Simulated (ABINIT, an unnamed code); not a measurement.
# CaS (Oldhamite): G0W0 with ABINIT, start to end, part 2 of 3

Aim: the G0W0 gap of CaS (Oldhamite) on PBE, step by step.

ABINIT 10.8.3; PBE and many-body steps on it, plane waves. Known limits of the many-body steps: not at the basis limit.

So far. Step 2 (Ground state): The gap is indirect, with the least direct gap 0.81 eV higher.

The database entry behind the starting cell differs from later determinations by our own check (0.1 to 0.3 % short, probably kX units), so it need not match the best structure at ambient conditions.

## Step 3: Bands along the symmetry lines

Level of this step: DFT, PBE, plane waves, norm-conserving pseudopotentials (ABINIT).

The cheap functional maps the bands first; the places of the edges decide which points the dearer methods must see.

run.abi reads:

```
acell 3*1.0 Angstrom
rprim 
  -0.000000000000 2.843000000000 2.843000000000
  2.843000000000 0.000000000000 2.843000000000
  2.843000000000 2.843000000000 0.000000000000
ntypat 2
znucl 20 16
natom 2
typat 1 2
xred 
  0.000000000000 0.000000000000 0.000000000000
  0.500000000000 0.500000000000 0.500000000000
pp_dirpath "pseudos"
pseudos "Ca.upf, S.upf"
ecut 28
iscf -2
irdden 1
kptopt 0
nkpt 50
kpt 
  0.00000000 0.00000000 0.00000000
  0.06250000 0.00000000 0.06250000
  0.12500000 0.00000000 0.12500000
  0.18750000 0.00000000 0.18750000
  0.25000000 0.00000000 0.25000000
  0.31250000 0.00000000 0.31250000
  0.37500000 0.00000000 0.37500000
  0.43750000 0.00000000 0.43750000
  0.50000000 0.00000000 0.50000000
  0.51562500 0.03125000 0.51562500
  0.53125000 0.06250000 0.53125000
  0.54687500 0.09375000 0.54687500
  0.56250000 0.12500000 0.56250000
  0.57812500 0.15625000 0.57812500
  0.59375000 0.18750000 0.59375000
  0.60937500 0.21875000 0.60937500
  0.62500000 0.25000000 0.62500000
  0.37500000 0.37500000 0.75000000
  0.32812500 0.32812500 0.65625000
  0.28125000 0.28125000 0.56250000
  0.23437500 0.23437500 0.46875000
  0.18750000 0.18750000 0.37500000
  0.14062500 0.14062500 0.28125000
  0.09375000 0.09375000 0.18750000
  0.04687500 0.04687500 0.09375000
  0.00000000 0.00000000 0.00000000
  0.06250000 0.06250000 0.06250000
  0.12500000 0.12500000 0.12500000
  0.18750000 0.18750000 0.18750000
  0.25000000 0.25000000 0.25000000
  0.31250000 0.31250000 0.31250000
  0.37500000 0.37500000 0.37500000
  0.43750000 0.43750000 0.43750000
  0.50000000 0.50000000 0.50000000
  0.50000000 0.46875000 0.53125000
  0.50000000 0.43750000 0.56250000
  0.50000000 0.40625000 0.59375000
  0.50000000 0.37500000 0.62500000
  0.50000000 0.34375000 0.65625000
  0.50000000 0.31250000 0.68750000
  0.50000000 0.28125000 0.71875000
  0.50000000 0.25000000 0.75000000
  0.50000000 0.21875000 0.71875000
  0.50000000 0.18750000 0.68750000
  0.50000000 0.15625000 0.65625000
  0.50000000 0.12500000 0.62500000
  0.50000000 0.09375000 0.59375000
  0.50000000 0.06250000 0.56250000
  0.50000000 0.03125000 0.53125000
  0.50000000 0.00000000 0.50000000
istwfk *1
nband 15
nbdbuf 2
tolwfr 1e-08
nstep 40
prtwf 0
prtvol 0
indata_prefix "in"
outdata_prefix "out"
tmpdata_prefix "tmp"
```

Run with:

```
$ OMP_NUM_THREADS=1 mpirun -n 4 abinit run.abi > log
```

Numbers of over 12 decimals in the logs are rounded to 6 here.

The program printed:

```text
.Version 10.8.3 of ABINIT. v10.8.2 released Aug 2026.

 Symmetries : space group Fm -3 m (#225); Bravais cF (face-center cubic)
[... echo of the input left out ...]
== DATASET  1 ==================================================================
-   mpi_nproc: 4, omp_nthreads: 1 (-1 if OMP is not activated)

--- !DatasetInfo
iteration_state: {dtset: 1, }
dimensions: {natom: 2, nkpt: 50, mband: 15, nsppol: 1, nspinor: 1, nspden: 1, mpw: 2214, }
cutoff_energies: {ecut:  28.0, pawecutdg:  -1.0, }
electrons: {nelect:   1.60000000E+01, charge:   0.00000000E+00, occopt:   1.00000000E+00, tsmear:   1.00000000E-02, }

 Real(R)+Recip(G) space primitive vectors, cartesian coordinates (Bohr,Bohr^-1):
 R(1)=  0.0000000  5.3724914  5.3724914  G(1)= -0.0930667  0.0930667  0.0930667
 R(2)=  5.3724914  0.0000000  5.3724914  G(2)=  0.0930667 -0.0930667  0.0930667
 R(3)=  5.3724914  5.3724914  0.0000000  G(3)=  0.0930667  0.0930667 -0.0930667
 Unit cell volume ucvol=  3.1013957E+02 bohr^3
 Angles (23,13,12)=  6.00000000E+01  6.00000000E+01  6.00000000E+01 degrees

 getcut: wavevector=  0.0000  0.0000  0.0000  ngfft=  40  40  40
         ecut(hartree)=     28.000   => boxcut(ratio)=   2.21017

 getcut : COMMENT -
  Note that boxcut > 2.2 ; recall that boxcut=Gcut(box)/Gcut(sphere) = 2
  is sufficient for exact treatment of convolution.
  Such a large boxcut is a waste : you could raise ecut
  e.g. ecut=   34.193873 Hartrees makes boxcut=2

--- Pseudopotential description ------------------------------------------------
- Ca Generated using ONCVPSP code by D. R. Hamann
- 20.00000  10.00000  171031                  znucl, zion, pspdat
12 -101130 2 -1 1766                          pspcod,pspxc,lmax,lloc,mmax
     nproj     2     2     2
  pspatm : epsatm=   12.33471919
         --- l  ekb(1:nproj) -->
             0   10.063789    0.972391
             1    3.049878    0.471799
             2   -3.406671   -1.078890
 pspatm: atomic psp has been read  and splines computed

- S Generated using ONCVPSP code by D. R. Hamann
- 16.00000   6.00000  171031                  znucl, zion, pspdat
12 -101130 2 -1 1146                          pspcod,pspxc,lmax,lloc,mmax
     nproj     2     2     2
  pspatm : epsatm=    9.01821529
         --- l  ekb(1:nproj) -->
[...]
pspatm: atomic psp has been read  and splines computed

--------------------------------------------------------------------------------

================================================================================
 prteigrs : about to open file out_EIG
 Non-SCF case, kpt    1 (  0.00000  0.00000  0.00000), residuals and eigenvalues=
  9.86E-09  3.25E-09  4.16E-09  6.73E-09  6.15E-09  2.03E-09  4.04E-09  6.04E-09
  5.96E-09  4.17E-09  2.36E-09  3.51E-09  7.57E-09  7.23E-09  3.77E-07
 -1.2862E+00 -5.8697E-01 -5.8697E-01 -5.8697E-01 -2.6163E-01  1.5493E-01
[...]
4.13E-09  8.59E-09  3.37E-09  7.46E-09  5.05E-09  3.39E-09  2.57E-09  8.83E-09
  4.87E-09  6.70E-09  5.65E-09  5.42E-09  8.53E-09  6.03E-09  8.40E-05
[...]
Non-SCF case, kpt   49 (  0.50000  0.03125  0.53125), residuals and eigenvalues=
[...]
Non-SCF case, kpt   50 (  0.50000  0.00000  0.50000), residuals and eigenvalues=
[...]
-1.2856E+00 -5.9153E-01 -5.8878E-01 -5.8878E-01 -2.3857E-01  7.0975E-02
  1.2520E-01  1.2520E-01  2.4141E-01  3.6073E-01  3.7711E-01  4.0432E-01
[...]
--- !ResultsGS
iteration_state: {dtset: 1, }
comment   : Summary of ground state results
lattice_vectors:
- [ -0.0000000,   5.3724914,   5.3724914, ]
- [  5.3724914,   0.0000000,   5.3724914, ]
- [  5.3724914,   5.3724914,   0.0000000, ]
lattice_lengths: [   7.59785,    7.59785,    7.59785, ]
lattice_angles: [ 60.000,  60.000,  60.000, ] # degrees, (23, 13, 12)
lattice_volume:   3.1013957E+02
convergence: {deltae:  0.000E+00, res2:  0.000E+00, residm:  9.979E-09, diffor:  0.000E+00, }
etotal    :  -4.99080441E+01
entropy   :   0.00000000E+00
fermie    :   1.54929128E-01
cartesian_stress_tensor: null
pressure_GPa: null
xred      :
- [  0.0000E+00,   0.0000E+00,   0.0000E+00, Ca]
- [  5.0000E-01,   5.0000E-01,   5.0000E-01,  S]
cartesian_forces: null
force_length_stats: {min: null, max: null, mean: null, }

 Integrated electronic density in atomic spheres:
 ------------------------------------------------
 Atom  Sphere_radius  Integrated_density
[...]
================================================================================

 ----iterations are completed or convergence reached----

 Mean square residual over all n,k,spin=   58.380E-10; max=  99.785E-10
 reduced coordinates (array xred) for    2 atoms
       0.000000000000      0.000000000000      0.000000000000
       0.500000000000      0.500000000000      0.500000000000

 cartesian coordinates (angstrom) at end:
    1      0.000000     0.000000     0.000000
    2      2.843000     2.843000     2.843000
 length scales=  1.889726125908  1.889726125908  1.889726125908 bohr
              =  1.000000000000  1.000000000000  1.000000000000 angstroms
 prteigrs : about to open file out_EIG
 Eigenvalues (hartree) for nkpt=  50  k points:
 kpt#   1, nband= 15, wtk=  1.00000, kpt=  0.0000  0.0000  0.0000 (reduced coord)
[...]
kpt#   2, nband= 15, wtk=  1.00000, kpt=  0.0625  0.0000  0.0625 (reduced coord)
[...]
kpt#   3, nband= 15, wtk=  1.00000, kpt=  0.1250  0.0000  0.1250 (reduced coord)
[...]
kpt#  49, nband= 15, wtk=  1.00000, kpt=  0.5000  0.0313  0.5313 (reduced coord)
  -1.28565   -0.59151   -0.58881   -0.58880   -0.23841    0.07125    0.12400    0.12405
   0.24354    0.36189    0.37908    0.40362    0.40407    0.40459    0.53544
 kpt#  50, nband= 15, wtk=  1.00000, kpt=  0.5000  0.0000  0.5000 (reduced coord)
  -1.28564   -0.59153   -0.58878   -0.58878   -0.23857    0.07097    0.12520    0.12520
   0.24141    0.36073    0.37711    0.40432    0.40458    0.40458    0.53677

== END DATASET(S) ==============================================================
================================================================================

 -outvars: echo values of variables after computation  --------
            nband          15
             nkpt          50
          spgroup         225
 [... the other variables as echoed above ...]

 Calculation completed.
```

This step gave:

| Property | Result |
| --- | --- |
| gap | 2.353 eV |
| k of the valence top | 0, 0, 0 |
| k of the conduction bottom | 0.5, 0, 0.5 |
| least direct gap | 3.162 eV |

The gap is 2.353 eV, as in the run before at this level.

Electronic bands along the path, in eV, zero at the top of the highest filled band; v1 is the highest filled band, c1 the lowest empty one:

```csv
point,v4,v3,v2,v1,c1,c2,c3,c4
Γ,-11.34,0.00,0.00,0.00,4.16,4.16,4.16,4.18
halfway,-10.92,-1.97,-0.53,-0.53,3.10,5.15,5.21,5.90
X,-10.71,-2.28,-0.81,-0.81,2.35,5.60,6.05,6.79
halfway,-10.68,-2.22,-1.19,-0.88,2.76,5.87,6.41,6.67
U,-10.61,-2.04,-1.87,-1.02,3.68,6.31,6.43,6.44
jump to K,-10.61,-2.04,-1.87,-1.02,3.68,6.31,6.43,6.44
halfway,-10.83,-2.10,-0.90,-0.89,4.63,4.96,5.25,5.84
Γ,-11.34,0.00,0.00,0.00,4.16,4.16,4.16,4.18
halfway,-10.95,-1.83,-0.67,-0.67,4.29,4.97,4.97,6.18
L,-10.52,-3.10,-1.16,-1.16,5.23,6.07,6.20,6.20
halfway,-10.56,-2.64,-1.50,-1.17,4.99,5.31,6.45,6.77
W,-10.59,-1.79,-1.79,-1.55,4.83,4.83,6.01,6.43
halfway,-10.65,-2.16,-1.21,-1.20,3.16,5.83,6.32,6.60
X,-10.71,-2.28,-0.81,-0.81,2.35,5.60,6.05,6.79
```

The electronic bands as a text plot (rows in eV, shown from -8.0 to 4.8 only):

```
    4.5 |++++              +    ++++++++++++++++           +
    4.0 |++++                      +++++++++                +
    3.4 |    +           ++
    2.9 |     ++++     ++                                    ++
    2.4 |         +++++                                        ++
    1.8 |
    1.3 |
    0.8 |
    0.2 |*                            **
   -0.3 | ******                 *****  ****
   -0.8 |  **   ***********   *******    ** ****              ***
   -1.4 |    *         **  ***** **        *    **************
   -1.9 |     **         ***    *           *           *****
   -2.4 |       *********  *****             **       ***    ****
   -3.0 |                                      *******
   -3.5 |
   -4.0 |
   -4.5 |
   -5.1 |
   -5.6 |
   -6.1 |
   -6.7 |
   -7.2 |
   -7.7 |
         Γ           X  U|K            Γ         L        W     X
```

## Step 4: Empty states on the mesh, 6×6×6 mesh, 850 bands

The sums over transitions need many empty states on a uniform mesh; this step solves for them.

run.abi reads:

```
acell 3*1.0 Angstrom
rprim 
  -0.000000000000 2.843000000000 2.843000000000
  2.843000000000 0.000000000000 2.843000000000
  2.843000000000 2.843000000000 0.000000000000
ntypat 2
znucl 20 16
natom 2
typat 1 2
xred 
  0.000000000000 0.000000000000 0.000000000000
  0.500000000000 0.500000000000 0.500000000000
pp_dirpath "pseudos"
pseudos "Ca.upf, S.upf"
ecut 28
ngkpt 6 6 6
nshiftk 1
shiftk 0 0 0
kptopt 1
chksymbreak 0
irdden 1
istwfk *1
nband 850
prtvol 0
optdriver 6
gwr_task "HDIAGO"
paral_kgb 0
occopt 1
indata_prefix "in"
outdata_prefix "out"
tmpdata_prefix "tmp"
```

The program printed:

```text
[banner, memory and clock lines left out]
.Version 10.8.3 of ABINIT. v10.8.2 released Aug 2026.

 Symmetries : space group Fm -3 m (#225); Bravais cF (face-center cubic)
[... echo of the input left out ...]
== DATASET  1 ==================================================================
-   mpi_nproc: 4, omp_nthreads: 1 (-1 if OMP is not activated)

--- !DatasetInfo
iteration_state: {dtset: 1, }
dimensions: {natom: 2, nkpt: 16, mband: 850, nsppol: 1, nspinor: 1, nspden: 1, mpw: 2210, }
cutoff_energies: {ecut:  28.0, pawecutdg:  -1.0, }
electrons: {nelect:   1.60000000E+01, charge:   0.00000000E+00, occopt:   1.00000000E+00, tsmear:   1.00000000E-02, }

.Using double precision arithmetic; gwpc =  8

- Reading GS density from: in_DEN

--- Pseudopotential description ------------------------------------------------
- Ca Generated using ONCVPSP code by D. R. Hamann
- 20.00000  10.00000  171031                  znucl, zion, pspdat
12 -101130 2 -1 1766                          pspcod,pspxc,lmax,lloc,mmax
     nproj     2     2     2
  pspatm : epsatm=   12.33471919
         --- l  ekb(1:nproj) -->
             0   10.063789    0.972391
             1    3.049878    0.471799
             2   -3.406671   -1.078890
 pspatm: atomic psp has been read  and splines computed

- S Generated using ONCVPSP code by D. R. Hamann
- 16.00000   6.00000  171031                  znucl, zion, pspdat
12 -101130 2 -1 1146                          pspcod,pspxc,lmax,lloc,mmax
     nproj     2     2     2
  pspatm : epsatm=    9.01821529
         --- l  ekb(1:nproj) -->
             0    6.763951    0.574108
             1    3.227080    0.887329
             2   -3.547662   -0.986524
 pspatm: atomic psp has been read  and splines computed

   3.41646952E+02                                ecore*ucvol(ha*bohr**3)

 Total charge density [el/Bohr^3]
)     Maximum=    7.5583E-01  at reduced coord.    0.0750    0.9000    0.9750
)     Minimum=    1.0309E-03  at reduced coord.    0.5000    0.5000    0.5000
   Integrated=    1.6000E+01

 === KS gaps after direct diagonalization ===
 Indirect band gap semiconductor
 Fundamental gap:     2.353 (eV)
   VBM:     4.216 (eV) at k: [ 0.0000E+00,  0.0000E+00,  0.0000E+00]
   CBM:     6.569 (eV) at k: [ 5.0000E-01,  5.0000E-01,  0.0000E+00]
 Direct gap:         3.162 (eV) at k: [ 5.0000E-01,  5.0000E-01,  0.0000E+00]

== END DATASET(S) ==============================================================

 -outvars: echo values of variables after computation  --------
           etotal      0.0000000000E+00
            nband         850
             nkpt          16
          spgroup         225
 [... the other variables as echoed above ...]

 Calculation completed.
```

Numbers from this step:

| Property | Result |
| --- | --- |
| gap | 2.353 eV |
| k of the valence top | 0, 0, 0 |
| k of the conduction bottom | 0.5, 0.5, 0 |
| least direct gap | 3.162 eV |
| k points computed | 16 |
| lowest point of the top converged band, above the valence top | 381.4318 eV |

On this mesh the gap is 2.353 eV.

## Step 5: Screening, 6×6×6 mesh, 348 bands, screening to 283 eV

The RPA dielectric matrix is built and inverted for each q.

This step: RPA screening on PBE, plane waves, norm-conserving pseudopotentials.

Changes to run.abi since step 4:

```diff
@@ -20,10 +20,11 @@
 chksymbreak 0
-irdden 1
 istwfk *1
-nband 850
-prtvol 0
-optdriver 6
-gwr_task "HDIAGO"
-paral_kgb 0
 occopt 1
+irdwfk 1
+optdriver 3
+nband 348
+ecuteps 10.4
+inclvkb 2
+awtr 1
+symchi 1
 indata_prefix "in"
```

The program printed:

```text
.Version 10.8.3 of ABINIT. v10.8.2 released Aug 2026.

 Symmetries : space group Fm -3 m (#225); Bravais cF (face-center cubic)
[... echo of the input left out ...]
== DATASET  1 ==================================================================
-   mpi_nproc: 4, omp_nthreads: 1 (-1 if OMP is not activated)

--- !DatasetInfo
iteration_state: {dtset: 1, }
dimensions: {natom: 2, nkpt: 16, mband: 348, nsppol: 1, nspinor: 1, nspden: 1, mpw: 2210, }
cutoff_energies: {ecut:  28.0, pawecutdg:  -1.0, }
electrons: {nelect:   1.60000000E+01, charge:   0.00000000E+00, occopt:   1.00000000E+00, tsmear:   1.00000000E-02, }

 SCREENING: Calculation of the susceptibility and dielectric matrices

 Based on a program developped by R.W. Godby, V. Olevano, G. Onida, and L. Reining.
 Incorporated in ABINIT by V. Olevano, G.-M. Rignanese, and M. Torrent.
.Using double precision arithmetic ; gwpc =  8

[... cell and pseudopotentials left out ...]
--------------------------------------------------------------------------------

 ==== K-mesh for the wavefunctions ====
 Number of points in the irreducible wedge :    16
[... list of points left out ...]
 Together with 48 symmetry operations and time-reversal symmetry
 yields   216 points in the full Brillouin Zone.

 ==== Q-mesh for the screening function ====
 Number of points in the irreducible wedge :    16
[... list of points left out ...]
 Together with 48 symmetry operations and time-reversal symmetry
 yields   216 points in the full Brillouin Zone.

 setmesh: FFT mesh size selected  =    30x   30x   30
          total number of points  =        27000

 vcoul_init : cutoff-mode = AUXILIARY_FUNCTION
 q-points for optical limit:   1
     1)      0.000010    0.000020    0.000030

- screening: taking advantage of time-reversal symmetry
- Maximum band index for partially occupied states nbvw = 8
- Remaining bands to be divided among processors   nbcw = 340
- Number of bands treated by each node ~85

 Number of electrons calculated from density =   16.0000; Expected =   16.0000
 average of density, n =  0.051590
 r_s =    1.6664
 omega_plasma =   21.9097 [eV]

 calculating chi0 at frequencies [eV] :
  1    0.000000E+00    0.000000E+00
  2    0.000000E+00    2.190973E+01

--------------------------------------------------------------------------------
  q-point number  1        q = ( 0.000000, 0.000000, 0.000000) [r.l.u.]
--------------------------------------------------------------------------------
[... chi0 elements left out ...]
 For q-point:  0.000010 0.000020 0.000030
  dielectric constant =   4.7044
  dielectric constant without local fields =   5.5363

  Average fulfillment of the sum rule on Im[epsilon] for q-point    1 :     87.53  [%]
[... wings left out ...]
  q-point number  2        q = ( 0.166667, 0.000000, 0.000000) [r.l.u.]
--------------------------------------------------------------------------------
[... chi0 elements left out ...]
  Average fulfillment of the sum rule on Im[epsilon] for q-point    2 :     88.30  [%]

 [... 14 further q-points ...]
```

This step gave:

```
ε∞ with local fields, on this mesh, along the program's q direction : 4.704
the same without local fields                                       : 5.536
plasma frequency                                                    : 21.91 eV
plane waves in the screening matrix                                 : 531
```

Local fields lower ε∞ by 15 %.

[end of part 2 of 3]

[Paths, hosts, dates, memory and timing lines, banners, echoed tables and standing remarks are left out of the program output.]

[Logs are printed without paths, hosts, clocks, repeated set-up lines and the standing remarks that a program may print on its own settings, such as how far it seeks lower states.]

[Runs of the session that timed out or met a known fault of the program may be left out.]

[Hosts, paths, dates, database ids (printed as entryN), source tags and the programs' standing remarks are cut or masked in the printed files.]

[G0W0 gaps are taken among the corrected bands and points alone; a level outside them can change the order at an edge.]

[Where the unnamed code stands beside ABINIT at settings called matched, ABINIT's density can come from a denser mesh and the files from another edition; pairs whose starting gaps differed by over 0.03 eV were left out, so agreement reads better than it is.]
